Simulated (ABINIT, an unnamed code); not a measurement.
# CuCl (Nantokite): modes at Γ and the response to a field

Which modes does CuCl (Nantokite) have at the zone centre?

Main program and level: ABINIT 10.8.3; DFT LDA, scalar-relativistic, plane waves, PseudoDojo norm-conserving pseudopotentials.

The database entry behind the starting cell differs from later determinations by our own check (0.1 to 0.3 % short, probably kX units), so it need not match the best structure at ambient conditions.

In doubt: a PseudoDojo file used here is known to give poor structures and forces, which bears on pressures, cells, forces and phonons.

## (1) Set-up

The structure is cubic, space group F-43m (No. 216). The conventional cell has a = 5.406 Å, b = 5.406 Å, c = 5.406 Å, α = 90.00°, β = 90.00°, γ = 90.00°. Cu has 4 Cl at 2.34 Å nearest. Nearest to Cl lie 4 Cu at 2.34 Å. Farther neighbours and most contacts between anions are not listed.

## (2) A first look

A first run with smearing and empty bands tells whether the crystal has a gap, which decides between fixed occupations and smearing later on.

probe.abi

```
# ground state
tolvrs 1.0d-08
prtden 1
prtwf 1

# basis, mesh and filling
ecut 42.0
ngkpt 6 6 6
nshiftk 1
shiftk 0.0 0.0 0.0
istwfk *1
occopt 7
tsmear 0.005
nband 20
nstep 100
diemac 9.0
prtebands 0
prtgsr 0

# cell and atoms
acell 7.223302607 7.223302607 7.223302607
rprim 
    0.0 0.7071067812 0.7071067812
    0.7071067812 0.0 0.7071067812
    0.7071067812 0.7071067812 0.0
ntypat 2
znucl 29 17
natom 2
typat 1 2
xred 
    0.0 0.0 0.0
    0.25 0.25 0.25
pp_dirpath "./pseudo"
pseudos "Cu.upf, Cl.upf"
```

On the command line:

```console
$ OMP_NUM_THREADS=1 mpirun -n 8 abinit probe.abi > probe.log
```

Numbers of over 12 decimals in the logs are rounded to 6 here.

probe.abo, the main output file:

```text
[banners, grids, parts of the stress and lines that vanish by symmetry left out]
- input  file    -> probe.abi
- output file    -> probe.abo
- root for input  files -> probei
[...]
Symmetries : space group F-4 3 m (#216); Bravais cF (face-center cubic)
[...]
mpw =        3490          nfft =       91125          nkpt =          16
[...]
== DATASET  1 ==================================================================
[...]
cutoff_energies: {ecut:  42.0, pawecutdg:  -1.0, }
[...]
ETOT  1  -204.93561953659    -2.049E+02 3.257E-01 2.149E+03
 ETOT  2  -205.01391997844    -7.830E-02 7.136E-02 5.895E+03
 ETOT  3  -205.80598871043    -7.921E-01 1.309E-02 6.045E+02
 ETOT  4  -205.85435976237    -4.837E-02 2.883E-03 2.343E+02
 ETOT  5  -205.88177895092    -2.742E-02 1.352E-03 3.600E+01
[...]
ETOT 11  -205.88686046708    -4.130E-11 3.916E-05 1.737E-08
 ETOT 12  -205.88686046708     6.253E-13 5.558E-05 1.057E-09
 At SCF step   12       vres2   =  1.06E-09 < tolvrs=  1.00E-08 =>converged.
[...]
sigma(1 1)=  2.33489686E-04  sigma(3 2)=  0.00000000E+00
  sigma(2 2)=  2.33489686E-04  sigma(3 1)=  0.00000000E+00
  sigma(3 3)=  2.33489686E-04  sigma(2 1)=  0.00000000E+00
[...]
convergence: {deltae:  6.253E-13, res2:  1.057E-09, residm:  5.558E-05, diffor: null, }
etotal    :  -2.05886860E+02
[...]
sigma(1 1)=  2.33489686E-04  sigma(3 2)=  0.00000000E+00
  sigma(2 2)=  2.33489686E-04  sigma(3 1)=  0.00000000E+00
  sigma(3 3)=  2.33489686E-04  sigma(2 1)=  0.00000000E+00
[...]
- sigma(1 1)=  6.86950374E+00  sigma(3 2)=  0.00000000E+00
- sigma(2 2)=  6.86950374E+00  sigma(3 1)=  0.00000000E+00
- sigma(3 3)=  6.86950374E+00  sigma(2 1)=  0.00000000E+00
[...]
fcart     -7.7223525835E-31  2.5741175278E-31  2.5741175278E-31
           strten      2.3348968627E-04  2.3348968627E-04  2.3348968627E-04
================================================================================

[key lines of the parts left out:]
pressure_GPa:  -6.8695E+00
```

Elapsed: 7.7 s, on 8 MPI ranks of Arm Neoverse V2, shared host; 61 s of CPU time.

This step gave:

```
volume per atom   : 19.75 Å³
pressure          : -6.870 GPa
gap on the k-mesh : 0.3880 eV
```

A gap of 0.39 eV opens on this mesh, so the crystal is taken as an insulator; the printed pressure holds the stress of the finite basis too.

## (3) Relaxing the cell and atoms

The harmonic expansion needs vanishing forces, and a free crystal bears no stress, so cell and atoms are brought to rest. Stress is more sensitive to the basis than forces are: the last 3 Ha under the cutoff are smoothed with ecutsm, and the cutoff is raised above that of the later runs.

relax.abi

```
# relaxation
ionmov 2
optcell 2
dilatmx 1.08
ntime 40
tolmxf 1.0d-05
tolvrs 1.0d-14
prtwf 0
prtden 0
chksymtnons 0

# basis, mesh and filling
ecut 51.0
ecutsm 3.0
ngkpt 10 10 10
nshiftk 1
shiftk 0.0 0.0 0.0
istwfk *1
occopt 1
nband 13
nstep 100
diemac 9.0
prtebands 0
prtgsr 0

# cell and atoms
acell 7.223302607 7.223302607 7.223302607
rprim 
    0.0 0.7071067812 0.7071067812
    0.7071067812 0.0 0.7071067812
    0.7071067812 0.7071067812 0.0
ntypat 2
znucl 29 17
natom 2
typat 1 2
xred 
    0.0 0.0 0.0
    0.25 0.25 0.25
pp_dirpath "./pseudo"
pseudos "Cu.upf, Cl.upf"
```

On the command line:

```console
$ OMP_NUM_THREADS=1 mpirun -n 8 abinit relax.abi > relax.log
```

relax.abo, the main output file:

```text
[banners, grids, parts of the stress and lines that vanish by symmetry left out]
- input  file    -> relax.abi
- output file    -> relax.abo
- root for input  files -> relaxi
[...]
Symmetries : space group F-4 3 m (#216); Bravais cF (face-center cubic)
[...]
mpw =        5877          nfft =      157464          nkpt =          47
[...]
== DATASET  1 ==================================================================
[...]
cutoff_energies: {ecut:  51.0, pawecutdg:  -1.0, }
[...]
ETOT  1  -194.79949309857    -1.948E+02 2.046E-01 8.051E+04
 ETOT  2  -192.57019007620     2.229E+00 3.482E-01 1.906E+05
 ETOT  3  -203.88182559477    -1.131E+01 2.343E-01 2.766E+04
 ETOT  4  -205.04561453862    -1.164E+00 1.804E-02 1.276E+04
 ETOT  5  -205.39110421432    -3.455E-01 5.886E-03 6.957E+03
[...]
At SCF step   50       vres2   =  1.88E-15 < tolvrs=  1.00E-14 =>converged.
[...]
sigma(1 1)=  2.14749426E-04  sigma(3 2)=  0.00000000E+00
  sigma(2 2)=  2.14749426E-04  sigma(3 1)=  0.00000000E+00
  sigma(3 3)=  2.14749426E-04  sigma(2 1)=  0.00000000E+00
[...]
convergence: {deltae:  1.137E-13, res2:  1.881E-15, residm:  3.381E-11, diffor: null, }
etotal    :  -2.05887140E+02
[...]
ETOT  1  -205.79038741323    -2.058E+02 7.131E-02 1.221E+03
[...]
At SCF step   56       vres2   =  3.26E-15 < tolvrs=  1.00E-14 =>converged.
[...]
sigma(1 1)=  1.86711810E-04  sigma(3 2)=  0.00000000E+00
  sigma(2 2)=  1.86711810E-04  sigma(3 1)=  0.00000000E+00
  sigma(3 3)=  1.86711810E-04  sigma(2 1)=  0.00000000E+00
[...]
convergence: {deltae: -6.253E-13, res2:  3.264E-15, residm:  2.534E-15, diffor: null, }
etotal    :  -2.05888168E+02
[...]
ETOT  1  -204.48576920592    -2.045E+02 3.807E-01 2.409E+04
[...]
At SCF step   35       vres2   =  4.37E-15 < tolvrs=  1.00E-14 =>converged.
[...]
sigma(1 1)= -5.82962253E-05  sigma(3 2)=  0.00000000E+00
  sigma(2 2)= -5.82962253E-05  sigma(3 1)=  0.00000000E+00
  sigma(3 3)= -5.82962253E-05  sigma(2 1)=  0.00000000E+00
[...]
convergence: {deltae:  7.589E-12, res2:  4.371E-15, residm:  2.686E-13, diffor: null, }
etotal    :  -2.05890407E+02
[...]
ETOT  1  -205.38373259456    -2.054E+02 1.743E-02 5.499E+03
[...]
At SCF step   39       vres2   =  1.00E-15 < tolvrs=  1.00E-14 =>converged.
[...]
sigma(1 1)=  9.21437417E-06  sigma(3 2)=  0.00000000E+00
  sigma(2 2)=  9.21437417E-06  sigma(3 1)=  0.00000000E+00
  sigma(3 3)=  9.21437417E-06  sigma(2 1)=  0.00000000E+00
[...]
convergence: {deltae: -5.997E-12, res2:  1.003E-15, residm:  1.638E-16, diffor: null, }
etotal    :  -2.05890549E+02
[...]
ETOT  1  -205.88620769978    -2.059E+02 1.073E-04 5.321E+01
[...]
At SCF step   30       vres2   =  7.96E-15 < tolvrs=  1.00E-14 =>converged.
[...]
sigma(1 1)=  3.38424986E-07  sigma(3 2)=  0.00000000E+00
  sigma(2 2)=  3.38424986E-07  sigma(3 1)=  0.00000000E+00
  sigma(3 3)=  3.38424986E-07  sigma(2 1)=  0.00000000E+00
[...]
convergence: {deltae:  1.168E-11, res2:  7.955E-15, residm:  3.480E-13, diffor: null, }
etotal    :  -2.05890553E+02
[...]
ETOT  1  -205.89054617848    -2.059E+02 5.593E-08 8.171E-02
[...]
ETOT 29  -205.89055294765    -5.059E-12 6.761E-16 4.925E-14
 ETOT 30  -205.89055294763     2.134E-11 2.584E-16 3.410E-15
 At SCF step   30       vres2   =  3.41E-15 < tolvrs=  1.00E-14 =>converged.
[...]
sigma(1 1)= -2.09355526E-09  sigma(3 2)=  0.00000000E+00
  sigma(2 2)= -2.09355526E-09  sigma(3 1)=  0.00000000E+00
  sigma(3 3)= -2.09355526E-09  sigma(2 1)=  0.00000000E+00
[...]
convergence: {deltae:  2.134E-11, res2:  3.410E-15, residm:  2.584E-16, diffor: null, }
etotal    :  -2.05890553E+02
[...]
At Broyd/MD step   6, gradients are converged :
[...]
sigma(1 1)= -2.09355526E-09  sigma(3 2)=  0.00000000E+00
  sigma(2 2)= -2.09355526E-09  sigma(3 1)=  0.00000000E+00
  sigma(3 3)= -2.09355526E-09  sigma(2 1)=  0.00000000E+00
[...]
- sigma(1 1)= -6.15945223E-05  sigma(3 2)=  0.00000000E+00
- sigma(2 2)= -6.15945224E-05  sigma(3 1)=  0.00000000E+00
- sigma(3 3)= -6.15945223E-05  sigma(2 1)=  0.00000000E+00
[...]
fcart      1.0689890308E-31  1.0689890308E-31 -3.2069670925E-31
           strten     -2.0935552597E-09 -2.0935552632E-09 -2.0935552597E-09
================================================================================

[key lines of the parts left out:]
pressure_GPa:   6.1595E-05
Total energy (etotal) [Ha]= -2.05890552947628E+02
```

Wall time 5.2 min (8 MPI ranks).

Relaxation path:

```tsv
step	energy less that of the first step (eV)	largest force (eV/Å)	volume (Å³)
1	0.0000	0.0000	39.49
2	-0.0280	0.0000	38.73
3	-0.0889	0.0000	34.53
4	-0.0928	0.0000	35.42
5	-0.0929	0.0000	35.29
6	-0.0929	0.0000	35.29
```

```tsv
conventional cell, symmetrised	before	after	change
a (Å)	5.406	5.207	-3.7 %
b (Å)	5.406	5.207	-3.7 %
c (Å)	5.406	5.207	-3.7 %
volume (Å³/atom)	19.75	17.64	-10.6 %
```

The relaxed structure:

```cif
data_structure
_symmetry_space_group_name_H-M 'P 1'
_symmetry_Int_Tables_number 1
_cell_length_a 3.6817
_cell_length_b 3.6817
_cell_length_c 3.6817
_cell_angle_alpha 60.000
_cell_angle_beta 60.000
_cell_angle_gamma 60.000
_cell_volume 35.29
loop_
_atom_site_label
_atom_site_type_symbol
_atom_site_fract_x
_atom_site_fract_y
_atom_site_fract_z
_atom_site_occupancy
Cu1 Cu 0.00000 0.00000 0.00000 1
Cl2 Cl 0.25000 0.25000 0.25000 1
```

Numbers from this step:

```
volume per atom : 17.64 Å³
pressure        : 6.16e-5 GPa
```

The volume changes by -10.6 % in this run and stands -10.6 % from the first cell.

## (4) Ground state

The response is built on these wavefunctions, so the potential is converged far more tightly than an energy would need. The mesh is shifted off Γ, since shifted meshes converge sums over the zone faster.

gs.abi

```
# ground state
tolvrs 1.0d-16
prtden 1
prtwf 1

# basis, mesh and filling
ecut 42.0
ngkpt 8 8 8
nshiftk 4
shiftk 
    0.5 0.5 0.5
    0.5 0.0 0.0
    0.0 0.5 0.0
    0.0 0.0 0.5
istwfk *1
occopt 1
nband 13
nstep 100
diemac 9.0
prtebands 0
prtgsr 0

# cell and atoms
acell 6.95746329 6.95746329 6.95746329
rprim 
    0.0 0.7071067812 0.7071067812
    0.7071067812 0.0 0.7071067812
    0.7071067812 0.7071067812 0.0
ntypat 2
znucl 29 17
natom 2
typat 1 2
xred 
    0.0 0.0 0.0
    0.25 0.25 0.25
pp_dirpath "./pseudo"
pseudos "Cu.upf, Cl.upf"
```

On the command line:

```console
$ OMP_NUM_THREADS=1 mpirun -n 8 abinit gs.abi > gs.log
```

gs.abo, the main output file:

```text
[banners, grids, parts of the stress and lines that vanish by symmetry left out]
- input  file    -> gs.abi
- output file    -> gs.abo
- root for input  files -> gsi
[...]
Symmetries : space group F-4 3 m (#216); Bravais cF (face-center cubic)
[...]
mpw =        3116          nfft =       91125          nkpt =          60
[...]
== DATASET  1 ==================================================================
[...]
cutoff_energies: {ecut:  42.0, pawecutdg:  -1.0, }
[...]
ETOT  1  -196.38096921090    -1.964E+02 1.911E-01 4.155E+04
 ETOT  2  -194.93852666153     1.442E+00 2.745E-01 9.719E+04
 ETOT  3  -204.16227442708    -9.224E+00 1.147E-01 1.498E+04
 ETOT  4  -205.15115902057    -9.889E-01 1.225E-02 6.750E+03
 ETOT  5  -205.47898054294    -3.278E-01 3.610E-03 3.483E+03
[...]
ETOT 49  -205.89032075700     8.754E-12 1.510E-15 4.566E-15
 ETOT 50  -205.89032075700    -1.734E-12 9.434E-16 2.090E-17
 At SCF step   50       vres2   =  2.09E-17 < tolvrs=  1.00E-16 =>converged.
[...]
sigma(1 1)=  2.12929220E-05  sigma(3 2)=  0.00000000E+00
  sigma(2 2)=  2.12929220E-05  sigma(3 1)=  0.00000000E+00
  sigma(3 3)=  2.12929220E-05  sigma(2 1)=  0.00000000E+00
[...]
convergence: {deltae: -1.734E-12, res2:  2.090E-17, residm:  9.434E-16, diffor: null, }
etotal    :  -2.05890321E+02
[...]
sigma(1 1)=  2.12929220E-05  sigma(3 2)=  0.00000000E+00
  sigma(2 2)=  2.12929220E-05  sigma(3 1)=  0.00000000E+00
  sigma(3 3)=  2.12929220E-05  sigma(2 1)=  0.00000000E+00
[...]
- sigma(1 1)=  6.26459394E-01  sigma(3 2)=  0.00000000E+00
- sigma(2 2)=  6.26459394E-01  sigma(3 1)=  0.00000000E+00
- sigma(3 3)=  6.26459394E-01  sigma(2 1)=  0.00000000E+00
[...]
fcart     -0.0000000000E+00 -0.0000000000E+00 -0.0000000000E+00
           strten      2.1292922015E-05  2.1292922015E-05  2.1292922015E-05
================================================================================

[key lines of the parts left out:]
pressure_GPa:  -6.2646E-01
```

The job ended after 52 s (8 MPI ranks).

Read from the output:

| Quantity | Value |
| --- | --- |
| pressure | -0.6265 GPa |

The cell stands at -0.63 GPa: the relaxation ran with a smoothed and higher cutoff and on another k mesh.

## (5) The gap at rest

Empty bands on the ground state's density check that the gap assumed so far is there in this cell.

gap.abi

```
# empty bands on the ground state's density
iscf -2
getden_filepath "gso_DEN"
tolwfr 1.0d-12
nbdbuf 2
prtwf 0

# basis, mesh and filling
ecut 42.0
ngkpt 12 12 12
nshiftk 1
shiftk 0.0 0.0 0.0
istwfk *1
occopt 1
nband 17
nstep 100
diemac 9.0
prtebands 0
prtgsr 0

# cell and atoms
acell 6.95746329 6.95746329 6.95746329
rprim 
    0.0 0.7071067812 0.7071067812
    0.7071067812 0.0 0.7071067812
    0.7071067812 0.7071067812 0.0
ntypat 2
znucl 29 17
natom 2
typat 1 2
xred 
    0.0 0.0 0.0
    0.25 0.25 0.25
pp_dirpath "./pseudo"
pseudos "Cu.upf, Cl.upf"
```

On the command line:

```console
$ OMP_NUM_THREADS=1 mpirun -n 8 abinit gap.abi > gap.log
```

gap.abo, the main output file:

```text
[banners, grids, parts of the stress and lines that vanish by symmetry left out]
- input  file    -> gap.abi
- output file    -> gap.abo
- root for input  files -> gapi
[...]
Symmetries : space group F-4 3 m (#216); Bravais cF (face-center cubic)
[...]
mpw =        3119          nfft =       91125          nkpt =          72
[...]
== DATASET  1 ==================================================================
[...]
cutoff_energies: {ecut:  42.0, pawecutdg:  -1.0, }
[...]
-outvars: echo values of variables after computation
            acell      6.9574632900E+00  6.9574632900E+00  6.9574632900E+00 Bohr
================================================================================
```

The job ended after 13 s (8 MPI ranks).

Read from the output:

```
gap on the k-mesh : 0.6210 eV
```

In this cell the gap on the mesh is 0.62 eV, direct, so fixed occupations hold.

## (6) Linear response at Γ

The derivative of the wavefunctions by k comes first, since the response to a field is built on it; then the field and the displacements that symmetry doesn't supply are solved at q = 0. By the 2n+1 theorem the first-order wavefunctions also give third derivatives: Raman tensors and the non-linear susceptibility.

It reads the wavefunctions written in step 4.

dfpt_gamma.abi

```
ndtset 3

# common to the responses
getwfk_filepath "gso_WFK"
kptopt 2
nqpt 1
qpt 0.0 0.0 0.0
asr 0
chneut 0

# d/dk
rfelfd1 2
rfdir1 1 1 1
iscf1 -3
tolwfr1 1.0d-20

# displacements, field
rfphon2 1
rfatpol2 1 2
rfdir2 1 1 1
rfelfd2 3
getddk2 1
tolvrs2 1.0d-10
prepanl2 1
prtden2 1

# third order
optdriver3 5
getden_filepath3 "gso_DEN"
get1den3 2
get1wf3 2
getddk3 1
d3e_pert1_elfd3 1
d3e_pert1_phon3 1
d3e_pert1_atpol3 1 2
d3e_pert1_dir3 1 1 1
d3e_pert2_elfd3 1
d3e_pert2_dir3 1 1 1
d3e_pert3_elfd3 1
d3e_pert3_dir3 1 1 1
usepead3 1
tolvrs3 1.0d-10

# basis, mesh and filling
ecut 42.0
ngkpt 8 8 8
nshiftk 4
shiftk 
    0.5 0.5 0.5
    0.5 0.0 0.0
    0.0 0.5 0.0
    0.0 0.0 0.5
istwfk *1
occopt 1
nband 13
nstep 100
diemac 9.0
prtebands 0
prtgsr 0

# cell and atoms
acell 6.95746329 6.95746329 6.95746329
rprim 
    0.0 0.7071067812 0.7071067812
    0.7071067812 0.0 0.7071067812
    0.7071067812 0.7071067812 0.0
ntypat 2
znucl 29 17
natom 2
typat 1 2
xred 
    0.0 0.0 0.0
    0.25 0.25 0.25
pp_dirpath "./pseudo"
pseudos "Cu.upf, Cl.upf"
```

On the command line:

```console
$ OMP_NUM_THREADS=1 mpirun -n 8 abinit dfpt_gamma.abi > dfpt_gamma.log
```

dfpt_gamma.abo, the main output file:

```text
[banners, grids, parts of the stress and lines that vanish by symmetry left out]
- input  file    -> dfpt_gamma.abi
- output file    -> dfpt_gamma.abo
- root for input  files -> dfpt_gammai
[...]
DATASET    1 : space group F-4 3 m (#216); Bravais cF (face-center cubic)
[...]
nfft =       91125          nkpt =        1024
[...]
DATASET    2 : space group F-4 3 m (#216); Bravais cF (face-center cubic)
[...]
nfft =       91125          nkpt =        1024
[...]
DATASET    3 : space group F-4 3 m (#216); Bravais cF (face-center cubic)
[...]
mpw =        3116          nfft =       91125          nkpt =        1024
[...]
== DATASET  1 ==================================================================
[...]
cutoff_energies: {ecut:  42.0, pawecutdg:  -1.0, }
[...]
- 17.00000   7.00000  180309                  znucl, zion, pspdat
[...]
Perturbation : derivative vs k along direction   1
[...]
-ETOT  1  -34.292690309972     -3.429E+01 8.106E-01 0.000E+00
 ETOT  2  -34.907805915535     -6.151E-01 1.217E-01 0.000E+00
 ETOT  3  -34.977502479556     -6.970E-02 8.343E-02 0.000E+00
 ETOT  4  -34.991953618750     -1.445E-02 5.304E-02 0.000E+00
 ETOT  5  -34.996357296480     -4.404E-03 3.450E-02 0.000E+00
[...]
Perturbation : derivative vs k along direction   2
[...]
-ETOT  1  -34.292690309587     -3.429E+01 8.106E-01 0.000E+00
[...]
ETOT 44  -35.000201707302     -2.237E-10 8.481E-09 0.000E+00
 ETOT 45  -35.000201707455     -1.525E-10 5.467E-09 0.000E+00
```

Run time: 26 min. Hardware: 8 MPI ranks.

The run was cut off at its time limit.

(Part 1 of 2 ends here.)

[Host names and launcher messages were left out of these logs when they were recorded.]

[Logs are printed without paths, hosts, clocks, repeated set-up lines and the standing remarks that a program may print on its own settings, such as how far it seeks lower states.]

[Hosts, paths, dates, database ids (printed as entryN), source tags and the programs' standing remarks are cut or masked in the printed files.]
